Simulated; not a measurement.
# Rb2Te: band edges against volume, part 2 of 4

Wanted: the band edges of Rb2Te over a range of volumes. The cell was relaxed beforehand at this level; its volume lies 10.1 % under that of the starting entry.

DFT LDA, scalar-relativistic, plane waves, PAW.

So far, gap on the ground-state mesh (eV): step 2 (tight relaxation) 1.81.

## 3. Another volume, V/V0 1.06

A single point: the atoms stay put, and the electrons are solved self-consistently.

The next volume of the series.

The cell differs from the one that the last finished run ended in (a 5.844 → 5.958 Å, b 5.844 → 5.958 Å, c 5.844 → 5.958 Å).

input.yaml

```yaml
crystal:
  lattice:
    - [0.0, 4.2131559748, 4.2131559748]
    - [4.2131559748, 0.0, 4.2131559748]
    - [4.2131559748, 4.2131559748, 0.0]
  atoms:
    - { symbol: Rb, position: [0.25, 0.25, 0.25] }
    - { symbol: Rb, position: [0.75, 0.75, 0.75] }
    - { symbol: Te, position: [0.0, 0.0, 0.0] }
kpoints:
  mp_grid: { grid: [6, 6, 6] }
hamiltonian:
  xc: lda
scf:
  occupations: { method: gaussian, width: 0.02 }
output:
  forces: true
  stress: true
  eigenvalues: true
  write_density: true
  write_potential: true
  elf: true
  volumetric_format: npy
```

Command:

```console
> dft run input.yaml --threads 4 --pin off --max-ram 8192MiB --backend cpu --events-out ev --progress --plain --runs-dir out
```

Numbers of over 12 decimals in the logs are rounded to 6 here.

Output:

```text
[...]
Crystal: 3 atoms, lattice volume = 149.573 Å³
Basis set: ecut = 420 eV, 2891 PW (Γ)
Bands: 21, of which v1, the nominal top of the filled ones, is band 17 counted from 1 (16 counted from 0)
Symmetry: 48 space group operations
[...]
k-points: 16 of 216
[...]
SCF iter   1: F=—  HF=-13171.747925 eV  |F-HF|=—  |Δ(HF+E_count)|=         —  Δρ=3.76e-3  dr2=1.20e-2  ethr=1.77e-3  ⟨swp⟩=8.8  Hψ=1804  notcnv=0
[...]
SCF iter   6: F=-13171.745658 eV  HF=-13171.745658 eV  |F-HF|=9.24e-9  |Δ(HF+E_count)|=   1.07e-6  Δρ=7.12e-6  dr2=7.47e-8  ethr=2.94e-10  ⟨swp⟩=13.1  Hψ=2935  notcnv=0
SCF 1 converged in 6 iterations: F = -13171.745658 eV  dr2 = 7.47e-8
[...]
SCF converged after 6 iterations
Free energy (F): -13171.745658 eV
[...]
Internal energy: -13171.745658 eV  (E = F + TS)
E sigma→0 (E₀):  -13171.745658 eV
Fermi energy:    3.672450 eV
[...]
--- Stress (GPa, compression-positive) ---
       -0.769120      -0.000000       0.000000
       -0.000000      -0.769120      -0.000000
        0.000000       0.000000      -0.769120
  P = ⅓ Tr σ = -0.7691 GPa (-7.691 kbar)
--- Band table (eV; the first three rows and the last of 16) ---
  k-point 0: bands = [... 13 lower, -5.8753, 2.5610, 2.5610, 2.5610, 4.5322, 7.0531, 7.0531, 9.1447]
  k-point 1: bands = [... 13 lower, -5.8063, 2.3802, 2.5978, 2.5978, 5.0638, 7.1024, 7.1024, 8.5098]
  k-point 2: bands = [... 13 lower, -5.6836, 2.1992, 2.6730, 2.6730, 5.9714, 7.2686, 7.2686, 7.5224]
  k-point 15: bands = [... 13 lower, -5.5794, 2.1533, 2.5780, 2.8048, 5.7623, 6.9474, 7.6759, 8.3168]
```

The job ended after 1.3 s (4 threads of Arm Neoverse V1, shared host; peak memory 0.41 GiB).

Reading the cycles: dr2 is the Hartree energy of the density residual (eV), the measure of convergence; HF is the Harris–Foulkes estimate of the energy, which meets the free energy F at convergence.

This step gave:

| Item | Value |
| --- | --- |
| free energy | -13171.7457 eV |
| pressure | -0.7691 GPa |
| energy per atom | -4390.5819 eV |
| volume per atom | 49.86 Å³ |
| gap on the ground-state mesh | 1.720 eV |
| direct gap on the ground-state mesh | 1.971 eV |

Electrostatic potential energy in the ac plane of a cell with a along [110], b along [-110] and c along [001] of the cube at fractional y = 0.000, with atoms of Rb and Te within 0.2 Å of it. With pseudopotentials it is smooth inside the atoms' cores, unlike the true potential.

Ten even steps from '0' (-89 eV) to '9' (8 eV), each cell a mean:
```
9978999999999988999789999999999889
9889999999999987898899999999999878
8899999989999998888999999899999988
9999998766899999999999987668999999
9999997301589999999999973015899999
9999986000389999999999860003899999
9999996100489999999999961004899999
9999998534789999999999985347899999
9999999888899999999999998888999999
9999999999999999999999999999999999
9999999999999999999999999999999999
9999999999999999999999999999999999
9999999999999999999999999999999999
9999999999999999999999999999999999
9999999989999999999999999899999999
9999998766899999999999987668999999
9999997301589999999999973015899999
9999986000389999999999860003899999
9999996100489999999999961004899999
9999998534799999999999985347999999
8999999888899999989999998888999999
8789999999999998787899999999999987
9979999999999988999799999999999889
9988999999999989999889999999999899
```
Columns run along a (11.9 Å; values clipped at the 3rd and 97th percentile), rows up along c (8.4 Å), edges of the conventional cell, whose origin can differ from the input's. Atoms in or near the plane, at fractional coordinates: Rb at (0.25, 0.25), Rb at (0.75, 0.25), Rb at (0.25, 0.75), Rb at (0.75, 0.75), Te at (0.00, 0.00), Te at (0.50, 0.00).

ELF in the ac plane of a cell with a along [110], b along [-110] and c along [001] of the cube at fractional y = 0.000, with atoms of Rb and Te within 0.2 Å of it. It is the smooth field of the valence electrons, not physical close to the nuclei.

Values, 13 rows by 16 columns, each cell a mean:
```
0.22 0.62 0.42 0.07 0.08 0.29 0.65 0.30 0.22 0.62 0.42 0.07 0.08 0.29 0.65 0.30
0.62 0.62 0.18 0.57 0.64 0.22 0.52 0.64 0.62 0.62 0.18 0.57 0.64 0.22 0.52 0.64
0.68 0.29 0.40 0.74 0.66 0.57 0.20 0.64 0.68 0.29 0.40 0.74 0.66 0.57 0.20 0.64
0.34 0.07 0.54 0.67 0.57 0.70 0.08 0.28 0.34 0.07 0.54 0.67 0.57 0.70 0.08 0.28
0.05 0.02 0.32 0.75 0.79 0.44 0.03 0.04 0.05 0.02 0.32 0.75 0.79 0.44 0.03 0.04
0.01 0.01 0.03 0.16 0.18 0.05 0.01 0.01 0.01 0.01 0.03 0.16 0.18 0.05 0.01 0.01
0.00 0.01 0.01 0.01 0.02 0.01 0.01 0.00 0.00 0.01 0.01 0.01 0.02 0.01 0.01 0.00
0.01 0.01 0.06 0.30 0.34 0.12 0.01 0.01 0.01 0.01 0.06 0.30 0.34 0.12 0.01 0.01
0.10 0.03 0.41 0.82 0.81 0.56 0.05 0.07 0.10 0.03 0.41 0.82 0.81 0.56 0.05 0.07
0.44 0.12 0.54 0.63 0.47 0.69 0.09 0.38 0.44 0.12 0.54 0.63 0.47 0.69 0.09 0.38
0.71 0.39 0.34 0.77 0.77 0.48 0.27 0.69 0.71 0.39 0.34 0.77 0.77 0.48 0.27 0.69
0.53 0.64 0.22 0.40 0.47 0.16 0.59 0.57 0.53 0.64 0.22 0.40 0.47 0.16 0.59 0.57
0.17 0.59 0.49 0.06 0.04 0.35 0.66 0.23 0.17 0.59 0.49 0.06 0.04 0.35 0.66 0.23
```
Columns run along a (11.9 Å), rows up along c (8.4 Å), edges of the conventional cell, whose origin can differ from the input's. Atoms in or near the plane, at fractional coordinates: Rb at (0.25, 0.25), Rb at (0.75, 0.25), Rb at (0.25, 0.75), Rb at (0.75, 0.75), Te at (0.00, 0.00), Te at (0.50, 0.00).

Valence density in the ac plane of a cell with a along [110], b along [-110] and c along [001] of the cube at fractional y = 0.000, with atoms of Rb and Te within 0.2 Å of it. It is the smooth field of the valence electrons, not physical close to the nuclei.

Ten steps, logarithmic in the rise over the least value, from '0' (0 e/Å³) to '9' (15 e/Å³), each cell a mean:
```
9742100000001236997421000000012369
7532100000001124675321000000011246
3321101222110122333211012221101223
2111012444311011221110124443110112
1100024555431000111000245554310001
0000024545531000000000245455310000
0000024555531000000000245555310000
0000013555420000000000135554200000
0000001333210000000000013332100000
0000000111000000000000001110000000
0000000000000000000000000000000000
0000000000000000000000000000000000
0000000000000000000000000000000000
0000000000000000000000000000000000
0000001222100000000000012221000000
0000012444310000000000124443100000
0000024555431000000000245554310000
0000024545531000000000245455310000
0000024555531000000000245555310000
1110013555421001111100135554210011
2211011333210112222110113332101122
5421100111100123454211001111001234
8642100000001235886421000000012358
9852100000001237998521000000012379
```
Columns run along a (11.9 Å), rows up along c (8.4 Å), edges of the conventional cell, whose origin can differ from the input's. Atoms in or near the plane, at fractional coordinates: Rb at (0.25, 0.25), Rb at (0.75, 0.25), Rb at (0.25, 0.75), Rb at (0.75, 0.75), Te at (0.00, 0.00), Te at (0.50, 0.00).

At this level the gap is 1.72 eV on the k-mesh of the self-consistent run, which can miss the band edges.

## 4. Bands over the whole zone, V/V0 1.06

Transport needs the bands over the whole zone. They are solved at fixed density on 10×10×10 points, with empty bands.

input.yaml, the sections that differ from step 3:

```yaml
kpoints:
  mp_grid: { grid: [6, 6, 6] }
  band_path:
    path:
      - [[0.0, 0.0, 0.0], [0.5, 0.0, 0.5], [0.625, 0.25, 0.625]]
      - [[0.375, 0.375, 0.75], [0.0, 0.0, 0.0], [0.5, 0.5, 0.5], [0.5, 0.25, 0.75], [0.5, 0.0, 0.5]]
    npoints: 8
scf:
  occupations: { method: gaussian, width: 0.01 }
  n_extra_bands: 9
output:
  eigenvalues: true
  boltztrap: { nscf_kmesh: [10, 10, 10] }
checkpoint:
  read: start.run
  write: ck
  compress: false
  write_wavefunctions: false
  write_every: 100000
# crystal, hamiltonian: as in step 3
```

Output:

```text
[...]
Crystal: 3 atoms, lattice volume = 149.573 Å³
Basis set: ecut = 420 eV, 2891 PW (Γ)
Bands: 26, of which v1, the nominal top of the filled ones, is band 17 counted from 1 (16 counted from 0)
Symmetry: 48 space group operations
[...]
k-points: 16 of 216
[...]
Stability of the state it starts from, as read at its close in the unpolarized treatment: not read negative (Ritz values of 1 − χ₀K, real part plus size of imaginary part, from 0.93 to 1.3, by its mixing steps under the symmetry group of the SCF that read it)
[...]
SCF iter   2: F=-13171.745658 eV  HF=-13171.745658 eV  |F-HF|=1.02e-8  |Δ(HF+E_count)|=   1.82e-6  Δρ=2.93e-6  dr2=1.40e-8  ethr=2.20e-10  ⟨swp⟩=5.0  Hψ=1406  notcnv=0
SCF 1 converged in 2 iterations: F = -13171.745658 eV  dr2 = 1.40e-8
[...]
NSCF: frozen V_eff on 50 k-points
[...]
SCF converged after 2 iterations
Free energy (F): -13171.745658 eV
[...]
Internal energy: -13171.745658 eV  (E = F + TS)
E sigma→0 (E₀):  -13171.745658 eV
Fermi energy:    3.672251 eV
[...]
--- Band table (eV; the first three rows and the last of 16) ---
  k-point 0: bands = [... 13 lower, -5.8754, 2.5609, 2.5609, 2.5609, 4.5322, 7.0531, 7.0531, 9.1447, ... 5 higher]
  k-point 1: bands = [... 13 lower, -5.8064, 2.3802, 2.5977, 2.5977, 5.0637, 7.1024, 7.1024, 8.5097, ... 5 higher]
  k-point 2: bands = [... 13 lower, -5.6837, 2.1992, 2.6730, 2.6730, 5.9714, 7.2686, 7.2686, 7.5224, ... 5 higher]
  k-point 15: bands = [... 13 lower, -5.5795, 2.1532, 2.5779, 2.8048, 5.7623, 6.9474, 7.6759, 8.3168, ... 5 higher]
```

Elapsed: 3.6 s, on 4 threads; peak memory 0.41 GiB; 14 s of CPU time.

Electronic bands along the path, in eV, zero at the Fermi level of the run; v1 is the highest filled band, c1 the lowest empty one:

```csv
point,v3,v2,v1,c1,c2,c3,c4
Γ,-1.11,-1.11,-1.11,0.86,3.38,3.38,5.47
halfway,-1.53,-0.98,-0.98,2.16,3.01,3.76,4.07
X,-1.72,-0.86,-0.86,1.97,2.97,4.36,4.76
halfway,-1.66,-0.93,-0.87,2.02,3.05,4.39,4.55
U,-1.50,-1.09,-0.89,2.15,3.24,4.25,4.48
jump to K,-1.50,-1.09,-0.89,2.15,3.24,4.25,4.48
halfway,-1.43,-1.05,-1.02,2.22,3.34,3.51,4.48
Γ,-1.11,-1.11,-1.11,0.86,3.38,3.38,5.47
halfway,-1.40,-1.04,-1.04,1.86,3.50,3.50,4.37
L,-1.51,-0.96,-0.96,2.83,3.13,3.73,3.73
halfway,-1.41,-1.15,-0.92,2.48,3.29,3.89,4.00
W,-1.31,-1.31,-0.87,2.13,3.61,3.61,4.48
halfway,-1.60,-1.00,-0.86,2.05,3.15,4.20,4.65
X,-1.72,-0.86,-0.86,1.97,2.97,4.36,4.76
```

On this path the gap is indirect, 1.72 eV, with the valence top at X and the conduction bottom at Γ. The least direct gap is 1.97 eV.

## 5. Effective masses, V/V0 1.06

Central differences along 13 directions give the curvature at each extremum. Two step lengths are used, which the caption names.

input.yaml, the sections that differ from step 4:

```yaml
kpoints:
  mp_grid: { grid: [6, 6, 6] }
output:
  eigenvalues: true
  eigenstates:
    kpoints:
      - [0.0, 0.0, 0.0]
      - [0.0, 0.005364357, 0.005364357]
      - [0.005364357, 0.0, 0.005364357]
      - [0.005364357, 0.005364357, 0.0]
      - [0.003793173, 0.003793173, 0.007586346]
      - [-0.003793173, 0.003793173, 0.0]
      - [0.003793173, 0.007586346, 0.003793173]
      - [-0.003793173, 0.0, 0.003793173]
      [... 98 more points cut here ...]
# crystal, hamiltonian, scf, checkpoint: as in step 4
```

Output:

```text
[...]
Crystal: 3 atoms, lattice volume = 149.573 Å³
Basis set: ecut = 420 eV, 2891 PW (Γ)
Bands: 26, of which v1, the nominal top of the filled ones, is band 17 counted from 1 (16 counted from 0)
Symmetry: 48 space group operations
[...]
k-points: 16 of 216
[...]
SCF iter   2: F=-13171.745658 eV  HF=-13171.745658 eV  |F-HF|=1.02e-8  |Δ(HF+E_count)|=   1.82e-6  Δρ=2.93e-6  dr2=1.40e-8  ethr=2.20e-10  ⟨swp⟩=5.0  Hψ=1406  notcnv=0
SCF 1 converged in 2 iterations: F = -13171.745658 eV  dr2 = 1.40e-8
[...]
SCF converged after 2 iterations
Free energy (F): -13171.745658 eV
[...]
Internal energy: -13171.745658 eV  (E = F + TS)
E sigma→0 (E₀):  -13171.745658 eV
Fermi energy:    3.672251 eV
[...]
--- Band table (eV; the first three rows and the last of 16) ---
  k-point 0: bands = [... 13 lower, -5.8754, 2.5609, 2.5609, 2.5609, 4.5322, 7.0531, 7.0531, 9.1447, ... 5 higher]
  k-point 1: bands = [... 13 lower, -5.8064, 2.3802, 2.5977, 2.5977, 5.0637, 7.1024, 7.1024, 8.5097, ... 5 higher]
  k-point 2: bands = [... 13 lower, -5.6837, 2.1992, 2.6730, 2.6730, 5.9714, 7.2686, 7.2686, 7.5224, ... 5 higher]
  k-point 15: bands = [... 13 lower, -5.5795, 2.1532, 2.5779, 2.8048, 5.7623, 6.9474, 7.6759, 8.3168, ... 5 higher]
```

It took 4.7 s on 4 threads; peak memory 0.47 GiB.

This step gave:

- gap: 1.72 eV
- least direct gap at the extrema: 1.971 eV

Principal masses from central differences at 0.008 and 0.03 1/Å; none where several bands meet, where no mass tensor could be fitted or where the gap at the point is too small for a parabola. Band extrema:

```
      band  point  k1    k2    k3  valleys in the zone  degeneracy  E - E_VBM (eV)  direct gap there (eV)  m1 (m_e)  m2 (m_e)  m3 (m_e)  DOS mass of one valley (m_e)  conductivity mass (m_e)  non-parabolicity (1/eV)
conduction      Γ   0     0     0                    1           1            1.72                  1.971     0.278     0.278     0.278                         0.278                    0.278                        -
   valence      X   0  -0.5  -0.5                    3           2               0                  2.832         -         -         -                             -                        -                        -
```

Cartesian directions of the cell. Directional masses, by row:

```csv
band,point,branch from the edge,offset from the edge (eV),m along 100 (m_e),m along 010 (m_e),m along 001 (m_e),m along 110 (m_e),m along 101 (m_e),m along 011 (m_e),m along 111 (m_e)
conduction,Γ,1,0,0.278,0.278,0.278,0.278,0.278,0.278,0.278
valence,X,1,0,3.62,21.7,21.7,6.2,6.2,10.3,6.38
valence,X,2,0,3.62,0.879,0.879,1.42,1.42,0.921,1.23
```

The band alignment (eV, zero at the valence-band maximum):

|  | energy (eV) |
| --- | --- |
| conduction Γ | 1.72 |
| valence X | 0.00 |
| valence X | 0.00 |

At V/V0 = 1.06 the gap is 1.72 eV, from X to Γ.

## 6. Another volume, V/V0 1.03

The next volume of the series.

The cell differs from the one that the last finished run ended in (a 5.958 → 5.902 Å, b 5.958 → 5.902 Å, c 5.958 → 5.902 Å).

input.yaml

```yaml
crystal:
  lattice:
    - [0.0, 4.1730282416, 4.1730282416]
    - [4.1730282416, 0.0, 4.1730282416]
    - [4.1730282416, 4.1730282416, 0.0]
  atoms:
    - { symbol: Rb, position: [0.25, 0.25, 0.25] }
    - { symbol: Rb, position: [0.75, 0.75, 0.75] }
    - { symbol: Te, position: [0.0, 0.0, 0.0] }
kpoints:
  mp_grid: { grid: [6, 6, 6] }
hamiltonian:
  xc: lda
scf:
  occupations: { method: gaussian, width: 0.02 }
output:
  forces: true
  stress: true
  eigenvalues: true
  write_density: true
  write_potential: true
  elf: true
  volumetric_format: npy
```

Output:

```text
[...]
Crystal: 3 atoms, lattice volume = 145.340 Å³
Basis set: ecut = 420 eV, 2741 PW (Γ)
Bands: 21, of which v1, the nominal top of the filled ones, is band 17 counted from 1 (16 counted from 0)
Symmetry: 48 space group operations
[...]
k-points: 16 of 216
[...]
P = ⅓ Tr σ = -0.4166 GPa (-4.166 kbar)
--- Band table (eV; the first three rows and the last of 16) ---
  k-point 0: bands = [... 13 lower, -5.7025, 2.7307, 2.7307, 2.7307, 4.7767, 7.2437, 7.2437, 9.4251]
  k-point 1: bands = [... 13 lower, -5.6224, 2.5511, 2.7714, 2.7714, 5.3206, 7.2994, 7.2994, 8.7674]
  k-point 2: bands = [... 13 lower, -5.4827, 2.3754, 2.8550, 2.8550, 6.2436, 7.4803, 7.4803, 7.7818]
  k-point 15: bands = [... 13 lower, -5.3682, 2.3255, 2.7692, 3.0064, 5.9511, 7.1886, 7.9313, 8.5645]
[key lines of the parts left out:]
SCF converged after 6 iterations
Free energy (F): -13171.761450 eV
Fermi energy:    3.895431 eV
```

Wall time 1.2 s (4 threads); peak memory 0.41 GiB.

The run ends at a pressure of -0.42 GPa.

## 7. Band mesh and path, V/V0 1.03

input.yaml, the sections that differ from step 6:

```yaml
kpoints:
  mp_grid: { grid: [6, 6, 6] }
  band_path:
    path:
      - [[0.0, 0.0, 0.0], [0.5, 0.0, 0.5], [0.625, 0.25, 0.625]]
      - [[0.375, 0.375, 0.75], [0.0, 0.0, 0.0], [0.5, 0.5, 0.5], [0.5, 0.25, 0.75], [0.5, 0.0, 0.5]]
    npoints: 8
scf:
  occupations: { method: gaussian, width: 0.01 }
  n_extra_bands: 9
output:
  eigenvalues: true
  boltztrap: { nscf_kmesh: [10, 10, 10] }
checkpoint:
  read: start.run
  write: ck
  compress: false
  write_wavefunctions: false
  write_every: 100000
# crystal, hamiltonian: as in step 6
```

Output:

```text
[...]
Crystal: 3 atoms, lattice volume = 145.340 Å³
Basis set: ecut = 420 eV, 2741 PW (Γ)
Bands: 26, of which v1, the nominal top of the filled ones, is band 17 counted from 1 (16 counted from 0)
Symmetry: 48 space group operations
[...]
k-points: 16 of 216
[...]
--- Band table (eV; the first three rows and the last of 16) ---
  k-point 0: bands = [... 13 lower, -5.7025, 2.7307, 2.7307, 2.7307, 4.7767, 7.2437, 7.2437, 9.4251, ... 5 higher]
  k-point 1: bands = [... 13 lower, -5.6225, 2.5511, 2.7714, 2.7714, 5.3206, 7.2994, 7.2994, 8.7674, ... 5 higher]
  k-point 2: bands = [... 13 lower, -5.4827, 2.3754, 2.8550, 2.8550, 6.2436, 7.4803, 7.4803, 7.7818, ... 5 higher]
  k-point 15: bands = [... 13 lower, -5.3683, 2.3255, 2.7692, 3.0064, 5.9511, 7.1886, 7.9313, 8.5645, ... 5 higher]
[key lines of the parts left out:]
SCF converged after 2 iterations
Free energy (F): -13171.761450 eV
Fermi energy:    3.895247 eV
```

It took 3.6 s on 4 threads; peak memory 0.4 GiB; 13 s of CPU time.

## 8. Effective masses, V/V0 1.03

input.yaml, the sections that differ from step 7:

```yaml
kpoints:
  mp_grid: { grid: [6, 6, 6] }
output:
  eigenvalues: true
  eigenstates:
    kpoints:
      - [0.0, 0.0, 0.0]
      - [0.0, 0.005313265, 0.005313265]
      - [0.005313265, 0.0, 0.005313265]
      - [0.005313265, 0.005313265, 0.0]
      - [0.003757045, 0.003757045, 0.007514091]
      - [-0.003757045, 0.003757045, 0.0]
      - [0.003757045, 0.007514091, 0.003757045]
      - [-0.003757045, 0.0, 0.003757045]
      [... 98 more points cut here ...]
# crystal, hamiltonian, scf, checkpoint: as in step 7
```

Output:

```text
[...]
Crystal: 3 atoms, lattice volume = 145.340 Å³
Basis set: ecut = 420 eV, 2741 PW (Γ)
Bands: 26, of which v1, the nominal top of the filled ones, is band 17 counted from 1 (16 counted from 0)
Symmetry: 48 space group operations
[...]
k-points: 16 of 216
[...]
--- Band table (eV; the first three rows and the last of 16) ---
  k-point 0: bands = [... 13 lower, -5.7025, 2.7307, 2.7307, 2.7307, 4.7767, 7.2437, 7.2437, 9.4251, ... 5 higher]
  k-point 1: bands = [... 13 lower, -5.6225, 2.5511, 2.7714, 2.7714, 5.3206, 7.2994, 7.2994, 8.7674, ... 5 higher]
  k-point 2: bands = [... 13 lower, -5.4827, 2.3754, 2.8550, 2.8550, 6.2436, 7.4803, 7.4803, 7.7818, ... 5 higher]
  k-point 15: bands = [... 13 lower, -5.3683, 2.3255, 2.7692, 3.0064, 5.9511, 7.1886, 7.9313, 8.5645, ... 5 higher]
[key lines of the parts left out:]
SCF converged after 2 iterations
Free energy (F): -13171.761450 eV
Fermi energy:    3.895247 eV
```

The job ended after 4.6 s (4 threads; peak memory 0.46 GiB; 18 s of CPU time).

Principal masses from central differences at 0.008 and 0.03 1/Å; none where several bands meet, where no mass tensor could be fitted or where the gap at the point is too small for a parabola. Band extrema:

```csv
band,point,k1,k2,k3,valleys in the zone,degeneracy,E - E_VBM (eV),direct gap there (eV),m1 (m_e),m2 (m_e),m3 (m_e),DOS mass of one valley (m_e),conductivity mass (m_e),non-parabolicity (1/eV)
conduction,Γ,0,0,0,1,1,1.763,2.046,0.277,0.277,0.277,0.277,0.277,-
valence,X,0,-0.5,-0.5,3,2,0,2.82,-,-,-,-,-,-
```

At V/V0 = 1.03 the gap is 1.76 eV, from X to Γ, against 1.72 eV (X to Γ) at 1.06.

(Part 2 of 4 ends here.)

[Launcher and loader lines and one remark on files are left out of these logs.]

[Logs are printed without paths, hosts, clocks, repeated set-up lines and the standing remarks that a program may print on its own settings, such as how far it seeks lower states.]

[Hosts, paths, dates, database ids (printed as entryN), source tags and the programs' standing remarks are cut or masked in the printed files.]
